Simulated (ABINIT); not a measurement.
# Beyond one shot: BeS (F-43m), part 2 of 3

How far does self-consistency move the gap of BeS (F-43m)?

ABINIT 10.8.3; PBE and many-body steps on it, plane waves. Known limits of the many-body steps: not at the basis limit; coarse k mesh.

So far. Step 4 (G0W0): The gap on the mesh goes from 3.11 eV to 4.38 eV, a correction of +1.26 eV. Step 5 (Self-consistent COHSEX, cycle 1): Against G0W0 in ABINIT (4×4×4 mesh, 26 bands, screening to 108.8 eV, Godby-Needs plasmon pole), the gap moves by +0.705 eV.

The database entry behind the starting cell differs from later determinations by our own check (0.1 to 0.3 % short, probably kX units), so it need not match the best structure at ambient conditions.

## (6) Screening, 4×4×4 mesh, 26 bands, screening to 108.8 eV

This step: RPA screening on PBE, plane waves, norm-conserving pseudopotentials.

run.abi

```
acell 3*1.0 Angstrom
rprim 
  0.000000000000 2.425000000000 2.425000000000
  2.425000000000 -0.000000000000 2.425000000000
  2.425000000000 2.425000000000 -0.000000000000
ntypat 2
znucl 4 16
natom 2
typat 1 2
xred 
  0.000000000000 0.000000000000 0.000000000000
  0.250000000000 0.250000000000 0.250000000000
pp_dirpath "pseudos"
pseudos "Be.upf, S.upf"
ecut 38
ngkpt 4 4 4
nshiftk 1
shiftk 0 0 0
kptopt 1
chksymbreak 0
istwfk *1
occopt 1
irdwfk 1
optdriver 3
nband 26
ecuteps 4
inclvkb 2
awtr 1
symchi 1
gwcalctyp 27
nfreqre 1
nfreqim 0
mbpt_sciss 2.346 eV
nqptdm 1
qptdm 
  0 0 0
indata_prefix "in"
outdata_prefix "out"
tmpdata_prefix "tmp"
```

Launch:

```
$ OMP_NUM_THREADS=1 mpirun -n 4 abinit run.abi > log
```

Log:

```text
.Version 10.8.3 of ABINIT. v10.8.2 released Aug 2026.

 Symmetries : space group F-4 3 m (#216); Bravais cF (face-center cubic)
[... echo of the input left out ...]
== DATASET  1 ==================================================================
-   mpi_nproc: 4, omp_nthreads: 1 (-1 if OMP is not activated)

--- !DatasetInfo
iteration_state: {dtset: 1, }
dimensions: {natom: 2, nkpt: 8, mband: 26, nsppol: 1, nspinor: 1, nspden: 1, mpw: 2180, }
cutoff_energies: {ecut:  38.0, pawecutdg:  -1.0, }
electrons: {nelect:   1.00000000E+01, charge:   0.00000000E+00, occopt:   1.00000000E+00, tsmear:   1.00000000E-02, }

 SCREENING: Calculation of the susceptibility and dielectric matrices

 Based on a program developped by R.W. Godby, V. Olevano, G. Onida, and L. Reining.
 Incorporated in ABINIT by V. Olevano, G.-M. Rignanese, and M. Torrent.
.Using double precision arithmetic ; gwpc =  8

[... cell and pseudopotentials left out ...]
--------------------------------------------------------------------------------

 ==== K-mesh for the wavefunctions ====
 Number of points in the irreducible wedge :     8
[... list of points left out ...]
 Together with 24 symmetry operations and time-reversal symmetry
 yields    64 points in the full Brillouin Zone.

 ==== Q-mesh for the screening function ====
 Number of points in the irreducible wedge :     8
[... list of points left out ...]
 Together with 24 symmetry operations and time-reversal symmetry
 yields    64 points in the full Brillouin Zone.

 setmesh: FFT mesh size selected  =    24x   24x   24
          total number of points  =        13824

 vcoul_init : cutoff-mode = AUXILIARY_FUNCTION
 q-points for optical limit:   1
     1)      0.000010    0.000020    0.000030

 Dielectric matrix will be calculated only for some
 selected q points provided by the user through the input variables
 nqptdm and qptdm

- screening: taking advantage of time-reversal symmetry
- Maximum band index for partially occupied states nbvw = 5
- Remaining bands to be divided among processors   nbcw = 21
- Number of bands treated by each node ~5

 rdqps: reading QP wavefunctions of the previous step
        looking for file in_QPS
 file not found, 1st iteration initialized with KS eigenelements

 screening : performing a first self-consistency
 update of the energies in W by a scissor operator
 applying a scissor operator of [eV] :   2.346

 Number of electrons calculated from density =   10.0000; Expected =   10.0000
 average of density, n =  0.051956
 r_s =    1.6625
 omega_plasma =   21.9874 [eV]

 calculating chi0 at frequencies [eV] :
  1    0.000000E+00    0.000000E+00

--------------------------------------------------------------------------------
  q-point number  1        q = ( 0.000000, 0.000000, 0.000000) [r.l.u.]
--------------------------------------------------------------------------------
[... chi0 elements left out ...]
 For q-point:  0.000010 0.000020 0.000030
  dielectric constant =   4.6600
  dielectric constant without local fields =   5.2525

  Average fulfillment of the sum rule on Im[epsilon] for q-point    1 :     52.22  [%]
[... wings left out ...]
== END DATASET(S) ==============================================================
================================================================================

 -outvars: echo values of variables after computation  --------
           etotal      0.0000000000E+00
            nband          26
             nkpt           8
          spgroup         216
 [... the other variables as echoed above ...]

 Calculation completed.
```

The job ended after 2 s (4 MPI ranks of Arm Neoverse V1, shared host; peak memory 0.1 GiB; 7.7 s of CPU time).

This step gave:

```yaml
eps_infinity_with_local_fields_on_this_mesh_along_the_program_s_q_direction: 4.66
the_same_without_local_fields: 5.253
plasma_frequency: 21.99 eV
plane_waves_in_the_screening_matrix: 65
```

This screening uses the functional's bands under a rigid shift, the mean opening of the cycle before.

## (7) Screening, 4×4×4 mesh, 26 bands, screening to 108.8 eV

This step: RPA screening on PBE from quasiparticle energies and orbitals, plane waves, norm-conserving pseudopotentials.

Edit run.abi of step 6 so:

```diff
@@ -32,6 +32,12 @@
 nfreqim 0
-mbpt_sciss 2.346 eV
-nqptdm 1
+irdqps 1
+nqptdm 7
 qptdm 
-  0 0 0
+  0.2500000000 0.0000000000 0.0000000000
+  0.5000000000 0.0000000000 0.0000000000
+  0.2500000000 0.2500000000 0.0000000000
+  0.5000000000 0.2500000000 0.0000000000
+  -0.2500000000 0.2500000000 0.0000000000
+  0.5000000000 0.5000000000 0.0000000000
+  -0.2500000000 0.5000000000 0.2500000000
 indata_prefix "in"
```

mrgscr.stdin

```
2
merged
q0_SCR
out_SCR
1
```

Launch:

```
$ OMP_NUM_THREADS=1 mpirun -n 4 abinit run.abi > log; mrgscr < mrgscr.stdin
```

Log:

```text
.Version 10.8.3 of ABINIT. v10.8.2 released Aug 2026.

 Symmetries : space group F-4 3 m (#216); Bravais cF (face-center cubic)
[... echo of the input left out ...]
== DATASET  1 ==================================================================
-   mpi_nproc: 4, omp_nthreads: 1 (-1 if OMP is not activated)

--- !DatasetInfo
iteration_state: {dtset: 1, }
dimensions: {natom: 2, nkpt: 8, mband: 26, nsppol: 1, nspinor: 1, nspden: 1, mpw: 2180, }
cutoff_energies: {ecut:  38.0, pawecutdg:  -1.0, }
[...]
q-point number  1        q = ( 0.250000, 0.000000, 0.000000) [r.l.u.]
--------------------------------------------------------------------------------
[... chi0 elements left out ...]
  Average fulfillment of the sum rule on Im[epsilon] for q-point    2 :     82.86  [%]

--------------------------------------------------------------------------------
  q-point number  2        q = ( 0.500000, 0.000000, 0.000000) [r.l.u.]
--------------------------------------------------------------------------------
[... chi0 elements left out ...]
  Average fulfillment of the sum rule on Im[epsilon] for q-point    3 :     72.15  [%]

 [... 5 further q-points ...]
```

Elapsed: 2.9 s, on 4 MPI ranks; peak memory 0.09 GiB.

Numbers from this step:

* plasma frequency: 21.99 eV
* plane waves in the screening matrix: 65

This screening reads the quasiparticle levels of the cycle before.

## (8) Self-consistent COHSEX, cycle 2

The corrected levels of the last cycle go back in.

This step: self-consistent COHSEX on PBE, plane waves, norm-conserving pseudopotentials.

Edit run.abi of step 7 so:

```diff
@@ -23,14 +23,10 @@
 irdwfk 1
-optdriver 3
+optdriver 4
 nband 26
-ecuteps 4
-inclvkb 2
-awtr 1
-symchi 1
 gwcalctyp 27
-nfreqre 1
-nfreqim 0
-irdqps 1
-nqptdm 7
-qptdm 
+ecutsigx 38
+symsigma 0
+nkptgw 8
+kptgw 
+  0.0000000000 0.0000000000 0.0000000000
   0.2500000000 0.0000000000 0.0000000000
@@ -42,2 +38,14 @@
   -0.2500000000 0.5000000000 0.2500000000
+bdgw 
+  1 11
+  1 11
+  1 11
+  1 11
+  1 11
+  1 11
+  1 11
+  1 11
+ecuteps 4
+irdscr 1
+irdqps 1
 indata_prefix "in"
```

Launch:

```
$ OMP_NUM_THREADS=1 mpirun -n 4 abinit run.abi > log
```

Log:

```text
.Version 10.8.3 of ABINIT. v10.8.2 released Aug 2026.

 Symmetries : space group F-4 3 m (#216); Bravais cF (face-center cubic)
[... echo of the input left out ...]
== DATASET  1 ==================================================================
-   mpi_nproc: 4, omp_nthreads: 1 (-1 if OMP is not activated)

--- !DatasetInfo
iteration_state: {dtset: 1, }
dimensions: {natom: 2, nkpt: 8, mband: 26, nsppol: 1, nspinor: 1, nspden: 1, mpw: 2180, }
cutoff_energies: {ecut:  38.0, pawecutdg:  -1.0, }
[...]
.  kptgw no:  3; Maximum DeltaE = (  -0.714   0.000) for band index:  1
[...]
.  kptgw no:  7; Maximum DeltaE = (  -0.714  -0.000) for band index:  1
.  kptgw no:  8; Maximum DeltaE = (  -0.714  -0.000) for band index:  1

== END DATASET(S) ==============================================================
================================================================================

 -outvars: echo values of variables after computation  --------
           etotal      0.0000000000E+00
            nband          26
             nkpt           8
          spgroup         216
 [... the other variables as echoed above ...]

 Calculation completed.
```

Run time: 11 s. Hardware: 4 MPI ranks; peak memory 0.67 GiB; 45 s of CPU time.

Numbers from this step:

```yaml
quasiparticle_gap_on_the_mesh: 5.41 eV
gap_of_the_density_functional_on_the_mesh: 3.114 eV
k_of_the_valence_top: 0, 0, 0
k_of_the_conduction_bottom: 0.5, 0.5, 0
least_direct_quasiparticle_gap_on_the_computed_points: 8.385 eV
```

Against the cycle before, the gap moves by +0.328 eV.

## (9) Screening, 4×4×4 mesh, 26 bands, screening to 108.8 eV

This step: RPA screening on PBE, plane waves, norm-conserving pseudopotentials.

run.abi

```
acell 3*1.0 Angstrom
rprim 
  0.000000000000 2.425000000000 2.425000000000
  2.425000000000 -0.000000000000 2.425000000000
  2.425000000000 2.425000000000 -0.000000000000
ntypat 2
znucl 4 16
natom 2
typat 1 2
xred 
  0.000000000000 0.000000000000 0.000000000000
  0.250000000000 0.250000000000 0.250000000000
pp_dirpath "pseudos"
pseudos "Be.upf, S.upf"
ecut 38
ngkpt 4 4 4
nshiftk 1
shiftk 0 0 0
kptopt 1
chksymbreak 0
istwfk *1
occopt 1
irdwfk 1
optdriver 3
nband 26
ecuteps 4
inclvkb 2
awtr 1
symchi 1
gwcalctyp 27
nfreqre 1
nfreqim 0
mbpt_sciss 2.743 eV
nqptdm 1
qptdm 
  0 0 0
indata_prefix "in"
outdata_prefix "out"
tmpdata_prefix "tmp"
```

Log:

```text
.Version 10.8.3 of ABINIT. v10.8.2 released Aug 2026.

 Symmetries : space group F-4 3 m (#216); Bravais cF (face-center cubic)
[... echo of the input left out ...]
== DATASET  1 ==================================================================
-   mpi_nproc: 4, omp_nthreads: 1 (-1 if OMP is not activated)

--- !DatasetInfo
iteration_state: {dtset: 1, }
dimensions: {natom: 2, nkpt: 8, mband: 26, nsppol: 1, nspinor: 1, nspden: 1, mpw: 2180, }
cutoff_energies: {ecut:  38.0, pawecutdg:  -1.0, }
[...]
[... chi0 elements left out ...]
 For q-point:  0.000010 0.000020 0.000030
  dielectric constant =   4.5266
  dielectric constant without local fields =   5.0841

  Average fulfillment of the sum rule on Im[epsilon] for q-point    1 :     52.97  [%]
[... wings left out ...]
== END DATASET(S) ==============================================================
================================================================================

 -outvars: echo values of variables after computation  --------
           etotal      0.0000000000E+00
            nband          26
             nkpt           8
          spgroup         216
 [... the other variables as echoed above ...]

 Calculation completed.
```

Elapsed: 2 s, on 4 MPI ranks; peak memory 0.1 GiB.

Numbers from this step:

- ε∞ with local fields, on this mesh, along the program's q direction: 4.527
- the same without local fields: 5.084
- plasma frequency: 21.99 eV
- plane waves in the screening matrix: 65

This screening uses the functional's bands under a rigid shift, the mean opening of the cycle before.

## (10) Screening, 4×4×4 mesh, 26 bands, screening to 108.8 eV

This step: RPA screening on PBE from quasiparticle energies and orbitals, plane waves, norm-conserving pseudopotentials.

Edit run.abi of step 9 so:

```diff
@@ -32,6 +32,12 @@
 nfreqim 0
-mbpt_sciss 2.743 eV
-nqptdm 1
+irdqps 1
+nqptdm 7
 qptdm 
-  0 0 0
+  0.2500000000 0.0000000000 0.0000000000
+  0.5000000000 0.0000000000 0.0000000000
+  0.2500000000 0.2500000000 0.0000000000
+  0.5000000000 0.2500000000 0.0000000000
+  -0.2500000000 0.2500000000 0.0000000000
+  0.5000000000 0.5000000000 0.0000000000
+  -0.2500000000 0.5000000000 0.2500000000
 indata_prefix "in"
```

mrgscr.stdin is that of step 7.

Launch:

```
$ OMP_NUM_THREADS=1 mpirun -n 4 abinit run.abi > log; mrgscr < mrgscr.stdin
```

Log:

```text
.Version 10.8.3 of ABINIT. v10.8.2 released Aug 2026.

 Symmetries : space group F-4 3 m (#216); Bravais cF (face-center cubic)
[... echo of the input left out ...]
== DATASET  1 ==================================================================
-   mpi_nproc: 4, omp_nthreads: 1 (-1 if OMP is not activated)

--- !DatasetInfo
iteration_state: {dtset: 1, }
dimensions: {natom: 2, nkpt: 8, mband: 26, nsppol: 1, nspinor: 1, nspden: 1, mpw: 2180, }
cutoff_energies: {ecut:  38.0, pawecutdg:  -1.0, }
[...]
q-point number  1        q = ( 0.250000, 0.000000, 0.000000) [r.l.u.]
--------------------------------------------------------------------------------
[... chi0 elements left out ...]
  Average fulfillment of the sum rule on Im[epsilon] for q-point    2 :     84.80  [%]

--------------------------------------------------------------------------------
  q-point number  2        q = ( 0.500000, 0.000000, 0.000000) [r.l.u.]
--------------------------------------------------------------------------------
[... chi0 elements left out ...]
  Average fulfillment of the sum rule on Im[epsilon] for q-point    3 :     73.29  [%]

 [... 5 further q-points ...]
```

Wall time 2.9 s (4 MPI ranks); peak memory 0.1 GiB.

This step gave:

```yaml
plasma_frequency: 21.99 eV
plane_waves_in_the_screening_matrix: 65
```

This screening reads the quasiparticle levels of the cycle before.

## (11) Self-consistent COHSEX, cycle 3

This step: self-consistent COHSEX on PBE, plane waves, norm-conserving pseudopotentials.

Edit run.abi of step 10 so:

```diff
@@ -23,14 +23,10 @@
 irdwfk 1
-optdriver 3
+optdriver 4
 nband 26
-ecuteps 4
-inclvkb 2
-awtr 1
-symchi 1
 gwcalctyp 27
-nfreqre 1
-nfreqim 0
-irdqps 1
-nqptdm 7
-qptdm 
+ecutsigx 38
+symsigma 0
+nkptgw 8
+kptgw 
+  0.0000000000 0.0000000000 0.0000000000
   0.2500000000 0.0000000000 0.0000000000
@@ -42,2 +38,14 @@
   -0.2500000000 0.5000000000 0.2500000000
+bdgw 
+  1 11
+  1 11
+  1 11
+  1 11
+  1 11
+  1 11
+  1 11
+  1 11
+ecuteps 4
+irdscr 1
+irdqps 1
 indata_prefix "in"
```

Launch:

```
$ OMP_NUM_THREADS=1 mpirun -n 4 abinit run.abi > log
```

Log:

```text
.Version 10.8.3 of ABINIT. v10.8.2 released Aug 2026.

 Symmetries : space group F-4 3 m (#216); Bravais cF (face-center cubic)
[... echo of the input left out ...]
== DATASET  1 ==================================================================
-   mpi_nproc: 4, omp_nthreads: 1 (-1 if OMP is not activated)

--- !DatasetInfo
iteration_state: {dtset: 1, }
dimensions: {natom: 2, nkpt: 8, mband: 26, nsppol: 1, nspinor: 1, nspden: 1, mpw: 2180, }
cutoff_energies: {ecut:  38.0, pawecutdg:  -1.0, }
[...]
.  kptgw no:  3; Maximum DeltaE = (   0.072  -0.000) for band index: 10
[...]
.  kptgw no:  7; Maximum DeltaE = (   0.077  -0.000) for band index:  8
.  kptgw no:  8; Maximum DeltaE = (   0.075  -0.000) for band index: 10

== END DATASET(S) ==============================================================
================================================================================

 -outvars: echo values of variables after computation  --------
           etotal      0.0000000000E+00
            nband          26
             nkpt           8
          spgroup         216
 [... the other variables as echoed above ...]

 Calculation completed.
```

Wall time 11 s (4 MPI ranks); peak memory 0.66 GiB.

Numbers from this step:

| Property | Result |
| --- | --- |
| quasiparticle gap on the mesh | 5.476 eV |
| gap of the density functional on the mesh | 3.114 eV |
| k of the valence top | 0, 0, 0 |
| k of the conduction bottom | 0.5, 0.5, 0 |
| least direct quasiparticle gap on the computed points | 8.453 eV |

Against the cycle before, the gap moves by +0.066 eV.

(Part 2 of 3 ends here.)

[Paths, hosts, dates, memory and timing lines, banners, echoed tables and standing remarks are left out of the program output.]

[Logs are printed without paths, hosts, clocks, repeated set-up lines and the standing remarks that a program may print on its own settings, such as how far it seeks lower states.]

[Runs of the session that timed out or met a known fault of the program may be left out.]

[Hosts, paths, dates, database ids (printed as entryN), source tags and the programs' standing remarks are cut or masked in the printed files.]

[G0W0 gaps are taken among the corrected bands and points alone; a level outside them can change the order at an edge.]

[Where the unnamed code stands beside ABINIT at settings called matched, ABINIT's density can come from a denser mesh and the files from another edition; pairs whose starting gaps differed by over 0.03 eV were left out, so agreement reads better than it is.]
